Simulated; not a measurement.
# The substitutional impurity Sb_Ba in BaBr2 (Pnma) at charge +1

Aim: the structure, spin and electronic states of Sb_Ba in BaBr2 (Pnma) with charge +1. The model is a cell of 72 host atoms with 1 Ba taken out and 1 Sb put in.

Method: plane-wave PAW DFT, PBEsol; relaxation and single points of a defect supercell at fixed charge in a uniform background.

### 1. The starting structure

The cell holds 72 atoms: 23 Ba, 48 Br and 1 Sb. Cell: a = 16.302 Å, b = 14.718 Å, c = 9.828 Å, α = 90.0°, β = 90.0°, γ = 90.0°. It derives from BaBr2 (space group Pnma). Nearest the centre at fractional (0.374, 0.417, 0.618): Sb15 at 0.00 Å, Br22 at 3.18 Å, Br23 at 3.20 Å, Br11 at 3.20 Å, Br60 at 3.26 Å, Br19 at 3.34 Å, Br8 at 3.36 Å, Br20 at 3.36 Å. The cell carries charge +1.

Known beforehand: the electronic dielectric constant, (3.83, 3.85, 3.88), and the static one, (11.30, 10.17, 11.19), from a response run on this crystal (DFPT, PBEsol) at that run's own cell.

The cell's shortest repeat is 9.8 Å.

### 2. Relaxing the atoms, PBEsol

Random displacements of about 0.05 Å break the site symmetry at the start, so that the relaxation can reach a distorted minimum if there is one. Forces are taken at one point at (¼, ¼, ¼). The cell holds 1 electron fewer than the neutral one, with a uniform background that keeps it neutral on the whole.

Contents of qp1.relax/input.yaml:

```yaml
crystal:
  lattice:
    - [16.3017604, 0.0, 0.0]
    - [0.0, 14.71759611, 0.0]
    - [0.0, 0.0, 9.8277446]
  atoms:
    - { symbol: Ba, position: [0.12374209, 0.08333333, 0.88239027] }
    - { symbol: Ba, position: [0.37625791, 0.25, 0.11760973] }
    - { symbol: Ba, position: [0.37374209, 0.08333333, 0.61760973] }
    - { symbol: Ba, position: [0.12625791, 0.25, 0.38239027] }
    - { symbol: Br, position: [0.01393874, 0.08333333, 0.16917777] }
    - { symbol: Br, position: [0.48606126, 0.25, 0.83082223] }
    - { symbol: Br, position: [0.26393874, 0.08333333, 0.33082223] }
    - { symbol: Br, position: [0.23606126, 0.25, 0.66917777] }
    - { symbol: Br, position: [0.17851217, 0.25, 0.07022943] }
    - { symbol: Br, position: [0.32148783, 0.08333333, 0.92977057] }
    - { symbol: Br, position: [0.42851217, 0.25, 0.42977057] }
    - { symbol: Br, position: [0.07148783, 0.08333333, 0.57022943] }
    - { symbol: Ba, position: [0.12374209, 0.41666667, 0.88239027] }
    - { symbol: Ba, position: [0.37625791, 0.58333333, 0.11760973] }
    - { symbol: Sb, position: [0.37374209, 0.41666667, 0.61760973] }
    - { symbol: Ba, position: [0.12625791, 0.58333333, 0.38239027] }
    - { symbol: Br, position: [0.01393874, 0.41666667, 0.16917777] }
    - { symbol: Br, position: [0.48606126, 0.58333333, 0.83082223] }
    - { symbol: Br, position: [0.26393874, 0.41666667, 0.33082223] }
    - { symbol: Br, position: [0.23606126, 0.58333333, 0.66917777] }
    - { symbol: Br, position: [0.17851217, 0.58333333, 0.07022943] }
    - { symbol: Br, position: [0.32148783, 0.41666667, 0.92977057] }
    - { symbol: Br, position: [0.42851217, 0.58333333, 0.42977057] }
    - { symbol: Br, position: [0.07148783, 0.41666667, 0.57022943] }
    - { symbol: Ba, position: [0.12374209, 0.75, 0.88239027] }
    - { symbol: Ba, position: [0.37625791, 0.91666667, 0.11760973] }
    - { symbol: Ba, position: [0.37374209, 0.75, 0.61760973] }
    - { symbol: Ba, position: [0.12625791, 0.91666667, 0.38239027] }
    - { symbol: Br, position: [0.01393874, 0.75, 0.16917777] }
    - { symbol: Br, position: [0.48606126, 0.91666667, 0.83082223] }
    - { symbol: Br, position: [0.26393874, 0.75, 0.33082223] }
    - { symbol: Br, position: [0.23606126, 0.91666667, 0.66917777] }
    - { symbol: Br, position: [0.17851217, 0.91666667, 0.07022943] }
    - { symbol: Br, position: [0.32148783, 0.75, 0.92977057] }
    - { symbol: Br, position: [0.42851217, 0.91666667, 0.42977057] }
    - { symbol: Br, position: [0.07148783, 0.75, 0.57022943] }
    - { symbol: Ba, position: [0.62374209, 0.08333333, 0.88239027] }
    - { symbol: Ba, position: [0.87625791, 0.25, 0.11760973] }
    - { symbol: Ba, position: [0.87374209, 0.08333333, 0.61760973] }
    - { symbol: Ba, position: [0.62625791, 0.25, 0.38239027] }
    - { symbol: Br, position: [0.51393874, 0.08333333, 0.16917777] }
    - { symbol: Br, position: [0.98606126, 0.25, 0.83082223] }
    - { symbol: Br, position: [0.76393874, 0.08333333, 0.33082223] }
    - { symbol: Br, position: [0.73606126, 0.25, 0.66917777] }
    - { symbol: Br, position: [0.67851217, 0.25, 0.07022943] }
    - { symbol: Br, position: [0.82148783, 0.08333333, 0.92977057] }
    - { symbol: Br, position: [0.92851217, 0.25, 0.42977057] }
    - { symbol: Br, position: [0.57148783, 0.08333333, 0.57022943] }
    - { symbol: Ba, position: [0.62374209, 0.41666667, 0.88239027] }
    - { symbol: Ba, position: [0.87625791, 0.58333333, 0.11760973] }
    - { symbol: Ba, position: [0.87374209, 0.41666667, 0.61760973] }
    - { symbol: Ba, position: [0.62625791, 0.58333333, 0.38239027] }
    - { symbol: Br, position: [0.51393874, 0.41666667, 0.16917777] }
    - { symbol: Br, position: [0.98606126, 0.58333333, 0.83082223] }
    - { symbol: Br, position: [0.76393874, 0.41666667, 0.33082223] }
    - { symbol: Br, position: [0.73606126, 0.58333333, 0.66917777] }
    - { symbol: Br, position: [0.67851217, 0.58333333, 0.07022943] }
    - { symbol: Br, position: [0.82148783, 0.41666667, 0.92977057] }
    - { symbol: Br, position: [0.92851217, 0.58333333, 0.42977057] }
    - { symbol: Br, position: [0.57148783, 0.41666667, 0.57022943] }
    - { symbol: Ba, position: [0.62374209, 0.75, 0.88239027] }
    - { symbol: Ba, position: [0.87625791, 0.91666667, 0.11760973] }
    - { symbol: Ba, position: [0.87374209, 0.75, 0.61760973] }
    - { symbol: Ba, position: [0.62625791, 0.91666667, 0.38239027] }
    - { symbol: Br, position: [0.51393874, 0.75, 0.16917777] }
    - { symbol: Br, position: [0.98606126, 0.91666667, 0.83082223] }
    - { symbol: Br, position: [0.76393874, 0.75, 0.33082223] }
    - { symbol: Br, position: [0.73606126, 0.91666667, 0.66917777] }
    - { symbol: Br, position: [0.67851217, 0.91666667, 0.07022943] }
    - { symbol: Br, position: [0.82148783, 0.75, 0.92977057] }
    - { symbol: Br, position: [0.92851217, 0.91666667, 0.42977057] }
    - { symbol: Br, position: [0.57148783, 0.75, 0.57022943] }
  host:
    repeats: [2, 3, 1]
    atoms:
      - { symbol: Ba, position: [0.24748418, 0.25, 0.88239027] }
      - { symbol: Ba, position: [0.75251582, 0.75, 0.11760973] }
      # ... 10 more atoms of the perfect host
total_charge: 1
basis:
  ecutwfc: 420
  xc_grid: 2
hamiltonian:
  xc: pbesol
  pseudopotentials: { kind: paw, paw: { folder: soft_1 }, xc_functional: pbe }
kpoints:
  mp_grid: { grid: [1, 1, 1], shift: [0.25, 0.25, 0.25] }
scf:
  occupations: { method: fixed }
  max_iter: 60
output:
  forces: true
  charged_corrections:
    epsilon: [3.83, 3.85, 3.88]
    static_epsilon: [11.3, 10.17, 11.19]
    defect_position: [0.373742, 0.416667, 0.61761]
relax:
  f_tol: 0.02
  max_steps: 80
  random_displacement: { amplitude: 0.05, seed: 8275 }
checkpoint:
  write: "../qp1.relax.run"
  compress: false
  write_wavefunctions: true
  write_every: 100000
```

Started as:

```sh
$ dft run input.yaml --threads 4 --pin off --max-ram 15073MiB --backend cpu --events-out ev --progress --plain --runs-dir out
```

Numbers of over 12 decimals in the logs are rounded to 6 here.

The log of the run:

```text
[... repeated set-up lines and file paths are left out, and long positions are rounded to six places ...]
Engine: dft, aarch64-unknown-linux-gnu
Pseudopotentials: kind: paw
Pseudopotential: Ba, paw, valence charge 10, recommended cutoff 420 eV (normal), soft_1/Ba.paw
Pseudopotential: Br, paw, valence charge 7, recommended cutoff 420 eV (normal), soft_1/Br.paw
Pseudopotential: Sb, paw, valence charge 15, recommended cutoff 420 eV (normal), soft_1/Sb.paw
Functional definition: PBEsol
  exchange = pbesol_x
  correlation = pbesol_c
Crystal: 72 atoms, lattice volume = 2357.899 Å³
Basis set: ecut = 420 eV, 46151 PW (Γ), exchange–correlation on 240×200×144 points (8 copies of the dense FFT grid, shifted against one another)
Bands: 362, of which v1, the nominal top of the filled ones, is band 290 counted from 1 (289 counted from 0)
Symmetry: 1 space group operations
k-points: 1
Non-local potential: Ba, projectors of the file, l = 0: 3, l = 1: 2, l = 2: 2, l = 3: 2
Non-local potential: Br, projectors of the file, l = 0: 2, l = 1: 2, l = 2: 2
Non-local potential: Sb, projectors of the file, l = 0: 2, l = 1: 2, l = 2: 2, l = 3: 1
PAW form: soft (Blöchl's): semilocal exchange-correlation on the pseudo side does not see the compensation charge
PAW frozen core: Ba, regenerated for the run's functional, and the local potential with it (the file was generated under x = pbe(κ = 0.804, μ = 0.219515), c = pbe(β = 0.066725))
PAW frozen core: Br, regenerated for the run's functional, and the local potential with it (the file was generated under x = pbe(κ = 0.804, μ = 0.219515), c = pbe(β = 0.066725))
PAW frozen core: Sb, regenerated for the run's functional, and the local potential with it (the file was generated under x = pbe(κ = 0.804, μ = 0.219515), c = pbe(β = 0.066725))
PAW one-centre angular grid: Ba, 194 points (default); XC on 64 Gauss nodes
PAW one-centre angular grid: Br, 110 points (default); XC on 64 Gauss nodes
PAW one-centre angular grid: Sb, 590 points (default); XC on 64 Gauss nodes
Initial density: superposition of atomic densities (chi_scale 0.1, normalization cell, long waves kept (reshape's long-wave potential 0.37 eV rms))
Initial wavefunctions: pseudopotential atomic-orbital guess
Functional: x = pbesol(κ = 0.804, μ = 0.123457), c = pbesol(β = 0.046)
SCF iter   1: F=—  HF=-272800.077663 eV  |F-HF|=—  |Δ(HF+E_count)|=         —  Δρ=3.58e-2  dr2=1.10e2  ethr=3.10e-3  ⟨swp⟩=7.0  Hψ=1478  notcnv=0  defer=67
preconditioner: auto → Resta (q_TF=auto, 2.160 Å⁻¹)  ε∞=3.5  [insulator: Δε(μ)=1.934 eV  Ē_g=11.019 eV  n_scr=410 (ndim 8)  ℏωp=17.5 eV  f_vac=0.000  ε∞_Penn≈3.5]
SCF iter   2: F=—  HF=-272769.178810 eV  |F-HF|=—  |Δ(HF+E_count)|=    3.09e1  Δρ=1.35e-2  dr2=1.42e1  ethr=3.10e-3  ⟨swp⟩=4.0  Hψ=610  notcnv=0  defer=69
SCF iter   3: F=—  HF=-272763.888406 eV  |F-HF|=—  |Δ(HF+E_count)|=    5.29e0  Δρ=4.99e-3  dr2=1.35e0  ethr=2.45e-3  ⟨swp⟩=3.0  Hψ=819  notcnv=0  defer=69
SCF iter   4: F=—  HF=-272763.546221 eV  |F-HF|=—  |Δ(HF+E_count)|=   3.42e-1  Δρ=1.77e-3  dr2=1.69e-1  ethr=2.32e-4  ⟨swp⟩=3.0  Hψ=605  notcnv=0  defer=70
SCF iter   5: F=—  HF=-272763.535443 eV  |F-HF|=—  |Δ(HF+E_count)|=   1.08e-2  Δρ=5.81e-4  dr2=1.89e-2  ethr=2.91e-5  ⟨swp⟩=3.0  Hψ=588  notcnv=0  defer=70
SCF iter   6: F=—  HF=-272763.539461 eV  |F-HF|=—  |Δ(HF+E_count)|=   4.02e-3  Δρ=2.05e-4  dr2=1.78e-3  ethr=3.26e-6  ⟨swp⟩=3.0  Hψ=588  notcnv=0  defer=70
SCF iter   7: F=—  HF=-272763.539843 eV  |F-HF|=—  |Δ(HF+E_count)|=   3.82e-4  Δρ=5.09e-5  dr2=1.02e-4  ethr=3.07e-7  ⟨swp⟩=2.0  Hψ=652  notcnv=0  defer=70
SCF iter   8: F=—  HF=-272763.539970 eV  |F-HF|=—  |Δ(HF+E_count)|=   1.27e-4  Δρ=1.44e-5  dr2=1.02e-5  ethr=1.76e-8  ⟨swp⟩=2.0  Hψ=553  notcnv=0  defer=70
SCF iter   9: F=-272763.539974 eV  HF=-272763.539975 eV  |F-HF|=4.91e-7  |Δ(HF+E_count)|=   4.79e-6  Δρ=5.16e-6  dr2=1.43e-6  ethr=1.72e-9  ⟨swp⟩=4.0  Hψ=1067  notcnv=0
SCF 1 converged in 9 iterations: F = -272763.539974 eV  dr2 = 1.43e-6
  greatest PAW one-centre occupation: 0.996 electrons in one spin orbital (limit 2), on the Sb atom at site 14 (counted from 0), in its partial waves of l = 2
relax step   1: F+E_penalty+E_count = -272763.53997437 eV  Δ(F+E_penalty+E_count) = +0.000e0 eV  max|allowed force component| = 7.529e-1 eV/Å  Δτ_max = 0.0000 Å  (9 SCF iters, dr2 threshold 1.00e-5 eV, accepted)
[... the SCF cycles and remarks between the steps are left out from here to the last step ...]
relax step   2: F+E_penalty+E_count = -272764.60318527 eV  Δ(F+E_penalty+E_count) = -1.063e0 eV  max|allowed force component| = 5.080e-1 eV/Å  Δτ_max = 0.1970 Å  (5 SCF iters, dr2 threshold 3.54e-5 eV, accepted)
relax step   3: F+E_penalty+E_count = -272764.89823060 eV  Δ(F+E_penalty+E_count) = -2.950e-1 eV  max|allowed force component| = 2.923e-1 eV/Å  Δτ_max = 0.1949 Å  (6 SCF iters, dr2 threshold 1.61e-5 eV, accepted)
relax step   4: F+E_penalty+E_count = -272765.03845898 eV  Δ(F+E_penalty+E_count) = -1.402e-1 eV  max|allowed force component| = 1.678e-1 eV/Å  Δτ_max = 0.1081 Å  (5 SCF iters, dr2 threshold 2.83e-5 eV, accepted)
relax step   5: F+E_penalty+E_count = -272765.11269295 eV  Δ(F+E_penalty+E_count) = -7.423e-2 eV  max|allowed force component| = 4.825e-1 eV/Å  Δτ_max = 0.2000 Å  (6 SCF iters, dr2 threshold 9.28e-6 eV, accepted)
relax step   6: F+E_penalty+E_count = -272765.16271436 eV  Δ(F+E_penalty+E_count) = -5.002e-2 eV  max|allowed force component| = 1.103e-1 eV/Å  Δτ_max = 0.1065 Å  (4 SCF iters, dr2 threshold 7.67e-5 eV, accepted)
relax step   7: F+E_penalty+E_count = -272765.17420003 eV  Δ(F+E_penalty+E_count) = -1.149e-2 eV  max|allowed force component| = 4.960e-2 eV/Å  Δτ_max = 0.0566 Å  (6 SCF iters, dr2 threshold 7.60e-7 eV, accepted)
relax step   8: F+E_penalty+E_count = -272765.17617039 eV  Δ(F+E_penalty+E_count) = -1.970e-3 eV  max|allowed force component| = 4.819e-2 eV/Å  Δτ_max = 0.0750 Å  (6 SCF iters, accepted)
relax step   9: F+E_penalty+E_count = -272765.17729067 eV  Δ(F+E_penalty+E_count) = -1.120e-3 eV  max|allowed force component| = 2.104e-2 eV/Å  Δτ_max = 0.0344 Å  (6 SCF iters, dr2 threshold 4.69e-7 eV, accepted)
relax step  10: F+E_penalty+E_count = -272765.17774572 eV  Δ(F+E_penalty+E_count) = -4.550e-4 eV  max|allowed force component| = 3.843e-2 eV/Å  Δτ_max = 0.0160 Å  (5 SCF iters, accepted)
SCF iter   1: F=—  HF=-272765.180093 eV  |F-HF|=—  |Δ(HF+E_count)|=         —  Δρ=2.28e-4  dr2=3.32e-3  ethr=2.32e-6  ⟨swp⟩=6.0  Hψ=935  notcnv=0  defer=70
SCF iter   2: F=—  HF=-272765.179263 eV  |F-HF|=—  |Δ(HF+E_count)|=   8.30e-4  Δρ=1.06e-4  dr2=5.39e-4  ethr=5.73e-7  ⟨swp⟩=3.0  Hψ=650  notcnv=0  defer=70
SCF iter   3: F=—  HF=-272765.179140 eV  |F-HF|=—  |Δ(HF+E_count)|=   1.23e-4  Δρ=2.77e-5  dr2=2.80e-5  ethr=9.30e-8  ⟨swp⟩=2.0  Hψ=507  notcnv=0  defer=69
SCF iter   4: F=—  HF=-272765.178429 eV  |F-HF|=—  |Δ(HF+E_count)|=   7.11e-4  Δρ=7.19e-6  dr2=1.70e-6  ethr=4.82e-9  ⟨swp⟩=2.0  Hψ=555  notcnv=0  defer=68
SCF iter   5: F=-272765.178430 eV  HF=-272765.178430 eV  |F-HF|=6.04e-8  |Δ(HF+E_count)|=   3.77e-7  Δρ=1.79e-6  dr2=8.39e-8  ethr=1.72e-11  ⟨swp⟩=3.0  Hψ=1525  notcnv=0
SCF 11 converged in 5 iterations: F = -272765.178430 eV  dr2 = 8.39e-8
relax step  11: F+E_penalty+E_count = -272765.17842964 eV  Δ(F+E_penalty+E_count) = -6.839e-4 eV  max|allowed force component| = 1.075e-2 eV/Å  Δτ_max = 0.0114 Å  (5 SCF iters, accepted)
NSCF: frozen V_eff on 1 k-points
the band table was solved once a step of the walk had ended and its energy, with any forces and stress, was formed, with the checks that follow a solve (1738 applications of the Hamiltonian). They found nothing against the state; [...]
SCF converged after 5 iterations
Free energy (F): -272765.178430 eV
Harris-Foulkes:  -272765.178430 eV  (|F-HF|=6.04e-8)
Internal energy: -272765.178430 eV  (E = F + TS)
E sigma→0 (E₀):  -272765.178430 eV
Fermi energy:    4.380277 eV
--- Per-component energies (eV) ---
  E_band       = -2032.724620
  E_kinetic    = 10158.765220
  E_local      = -17900.019731  (includes V_loc(G=0)·N_el)
  E_nonlocal   = 5046.058687
  E_hartree    = 5276.108706
  E_xc         = -13995.083306
  E_vxc        = -8299.453125  (∫ρ·V_xc dr)
  E_paw        = -230905.713097  (= ΣΔE_a)
  E_vpaw       = -1590.291500  (= ΣTr[D̂ρ^β])
  E_aug_tail   = 0.000016  (compensation charges beyond the density's cutoff)
  E_ewald      = -30453.538846
  E_core_change = 8.243921  (= ΣΔE_core)
  E_smearing   = -0.000000  (= −TS)
  E_closure    = -0.000000  (closes the sum)
  E_deformation_potential = 12.670099  (in the stress; not in F)
  Σ components = -272765.178430   (vs F -272765.178430, Δ=0.00e0)
--- Forces (eV/Å), atoms counted from 1 ---
  atom   1  Ba    -0.00056387    -0.00201827     0.00048210
  atom   2  Ba    -0.00004929     0.00132593     0.00039453
  [... 3 atoms left out ...]
  atom   6  Br     0.00131367    -0.00385964     0.00112671
  [... 1 atom left out ...]
  atom   8  Br    -0.00166168     0.00271719    -0.00307959
  [... 2 atoms left out ...]
  atom  11  Br    -0.00271123     0.00045052    -0.00077488
  [... 3 atoms left out ...]
  atom  15  Sb    -0.00378842    -0.00165628     0.01075361
  [... 2 atoms left out ...]
  atom  18  Br     0.00159958     0.00327484     0.00169046
  atom  19  Br     0.00050859     0.00168648     0.00114673
  atom  20  Br    -0.00188377    -0.00088083    -0.00410102
  [... 1 atom left out ...]
  atom  22  Br     0.00205653    -0.00135491    -0.00086780
  atom  23  Br    -0.00144068    -0.00129887    -0.00028931
  [... 36 atoms left out ...]
  atom  60  Br     0.00061176    -0.00022464     0.00018817
  [... 12 atoms left out ...]
  max |Σ_I F_I| component: 3.58e-5 eV/Å
--- Charged-cell corrections in eV (Makov–Payne, q = +1.000 e, ε = [11.300, 10.170, 11.190]) ---
  F (periodic)     = -272765.178430  (uncorrected; the corrections below are reported, never added to it)
  E_corr1          = +0.129726  (monopole, q²α_M/2ε̄L, of the cell on which ε is isotropic)
  F Makov-Payne    = -272765.048703  (F + E_corr1; no measured alignment; for a localised charge, not one spread in a band: unchecked)
  no potential alignment in this run, which stands beside a crystal: run the host's input off dft write-host-input, and read the two finished runs by dft place-levels (neither reads a slab, a wire or a sheet, whose cell leaves a vacuum)
--- Band table (eV) ---
  k-point 0: bands = ["-24.5423", "-24.5401", "-24.5394", "-24.5325", [... 354 left out ...] "10.6842", "10.7109", "10.7368", "10.7515"]
--- Relaxed structure (11 steps of the walk, 11 accepted, 0 SCFs on fresh bases) ---
  F+E_penalty+E_count = -272765.17842964 eV   max|allowed force component| = 1.075e-2 eV/Å
  atoms:
    - { symbol: Ba, position: [0.116997, 0.081615, 0.901625] }
    - { symbol: Ba, position: [0.382240, 0.249636, 0.101767] }
    [... 3 atoms left out ...]
    - { symbol: Br, position: [0.490407, 0.238087, 0.828467] }
    [... 1 atom left out ...]
    - { symbol: Br, position: [0.245417, 0.277106, 0.642825] }
    [... 2 atoms left out ...]
    - { symbol: Br, position: [0.424171, 0.261634, 0.429096] }
    [... 3 atoms left out ...]
    - { symbol: Sb, position: [0.353848, 0.416726, 0.567780] }
    [... 2 atoms left out ...]
    - { symbol: Br, position: [0.490428, 0.595415, 0.828409] }
    - { symbol: Br, position: [0.266749, 0.416607, 0.331684] }
    - { symbol: Br, position: [0.245359, 0.556243, 0.642756] }
    [... 1 atom left out ...]
    - { symbol: Br, position: [0.334881, 0.416778, 0.898102] }
    - { symbol: Br, position: [0.424063, 0.571736, 0.429033] }
    [... 36 atoms left out ...]
    - { symbol: Br, position: [0.562056, 0.416689, 0.572507] }
    [... 12 atoms left out ...]
```

It took 5.6 min on 4 threads of Arm Neoverse V2, shared host; peak memory 4.5 GiB.

Step by step:

```csv
step,energy less that of the first step (eV),largest force component (eV/Å)
1,0.0000,0.7529
2,-1.0632,0.5080
3,-1.3583,0.2923
4,-1.4985,0.1678
5,-1.5727,0.4825
6,-1.6227,0.1103
7,-1.6342,0.0496
8,-1.6362,0.0482
9,-1.6373,0.0210
10,-1.6378,0.0384
11,-1.6385,0.0108
```

The atoms that moved most (Å, from the sites as typed, ahead of the random displacement, the mean shift of all atoms taken out):

```csv
atom,dx,dy,dz,length
Sb15,-0.319,0.000,-0.487,0.582
Br20,0.157,-0.400,-0.257,0.500
Br8,0.158,0.398,-0.257,0.499
Br22,0.224,0.001,-0.309,0.381
Ba28,0.117,0.000,0.188,0.222
Ba25,-0.105,0.027,0.191,0.220
Ba1,-0.105,-0.026,0.191,0.220
Br36,0.115,-0.103,0.138,0.207
```

The largest force component ends at 0.0108 eV/Å, within the tolerance of 0.02 eV/Å. The energy fell by 1.64 eV, counted from the randomly displaced start.

Neighbours of Sb15 at the end:

```csv
atom,distance (Å)
Br19,2.720
Br20,2.808
Br8,2.809
Br23,2.894
Br11,2.895
Br22,3.261
Br60,3.394
Br6,4.293
Br18,4.294
```

(Continued in part 2 of 2.)

[Logs are printed without paths, hosts, clocks, repeated set-up lines and the standing remarks that a program may print on its own settings, such as how far it seeks lower states.]

[Hosts, paths, dates, database ids (printed as entryN), source tags and the programs' standing remarks are cut or masked in the printed files.]

[A defect's name tells the site on which it was built; relaxed atoms can leave that site.]

[For some hosts the program warned that the k-mesh of the response run may be too coarse for force constants and the static dielectric constant; such warnings are not shown here.]
